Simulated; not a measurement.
# ZnS (F-43m): optical mode 2 T2, singlet against strain, fitted and tested on a withheld row

The database entry behind the starting cell differs from later determinations by our own check (about 0.1 % short), so it need not match the best structure at ambient conditions.

System: ZnS (F-43m), 1 S and 1 Zn in the cell. From the study “ZnS (F-43m): modes against biaxial strain in the (111) plane”.

Method: DFT PBE, scalar-relativistic, plane waves, PAW; PAW set soft_1. Settings shared by all rows: cutoff 420 eV. These are harmonic frequencies at zero temperature: anharmonic shifts, linewidths and thermal expansion are left out. Only the zone centre was solved, so an instability at another wavevector cannot show here.

Without the LO-TO term; optical modes are counted from below at rest and tracked from member to member by their patterns, and modes that stay within 0.3 cm⁻¹ of each other stand once; labels, where given, are those at rest; the edges not held and the atoms are relaxed in each cell.

Computed values, one withheld:

```
strain (%)  optical mode 2 T2, singlet (cm⁻¹)
        -4                                  ?
        -3                             275.13
        -2                             269.24
        -1                             264.21
         0                             260.14
         1                             256.97
         2                             254.66
         3                             253.18
         4                             252.48
```

**Question.** Fit the rows given and predict the optical mode 2 T2, singlet at strain = -4 %.

**Law.** A mode that keeps its pattern shifts smoothly with strain, linearly at first; a cubic holds the slope and its change. In symbols, ω = c0 + c1 x + c2 x² + c3 x³, x in %, with optical mode 2 T2, singlet in cm⁻¹.

**Fit.** Least squares on 8 rows gives c0 = 260.153, c1 = -3.6194, c2 = 0.44484 and c3 = -0.0047727.

```
strain (%)  computed      fit  computed − fit
        -3    275.13  275.144          -0.014
        -2    269.24  269.209           0.031
        -1    264.21  264.222          -0.012
         0    260.14  260.153          -0.013
         1    256.97  256.974          -0.004
         2    254.66  254.655           0.005
         3    253.18  253.169           0.011
         4    252.48  252.487          -0.007
```

At zero strain the mode shifts by -3.62 cm⁻¹, or -1.39 %, for each percent of strain.

**Prediction.** At strain = -4 % the law predicts 282.053 cm⁻¹. The computed value is 281.94 cm⁻¹, 0.113 below the prediction (under 0.1 % of it). The row lies beyond the fitted rows, so this is an extrapolation. The miss is 7.9 times the rms residual of the fit, 0.014.

Measured cost of this study's runs, whether or not they are used above (PBE, ZnS, 2 atoms, cutoff 420 eV), all on 4 threads of Arm Neoverse V1, shared host:

| run | k-mesh | runs | wall time |
| --- | --- | --- | --- |
| cell relaxation | 10×10×10 | 1 | 3.9 s |
| cell relaxation | 12×12×12 | 9 | 5.2 to 17 s each |
| DFPT phonons | 12×12×12 | 9 | 35 to 51 s each |

[Logs are printed without paths, hosts, clocks, repeated set-up lines and the standing remarks that a program may print on its own settings, such as how far it seeks lower states.]

[Hosts, paths, dates, database ids (printed as entryN), source tags and the programs' standing remarks are cut or masked in the printed files.]
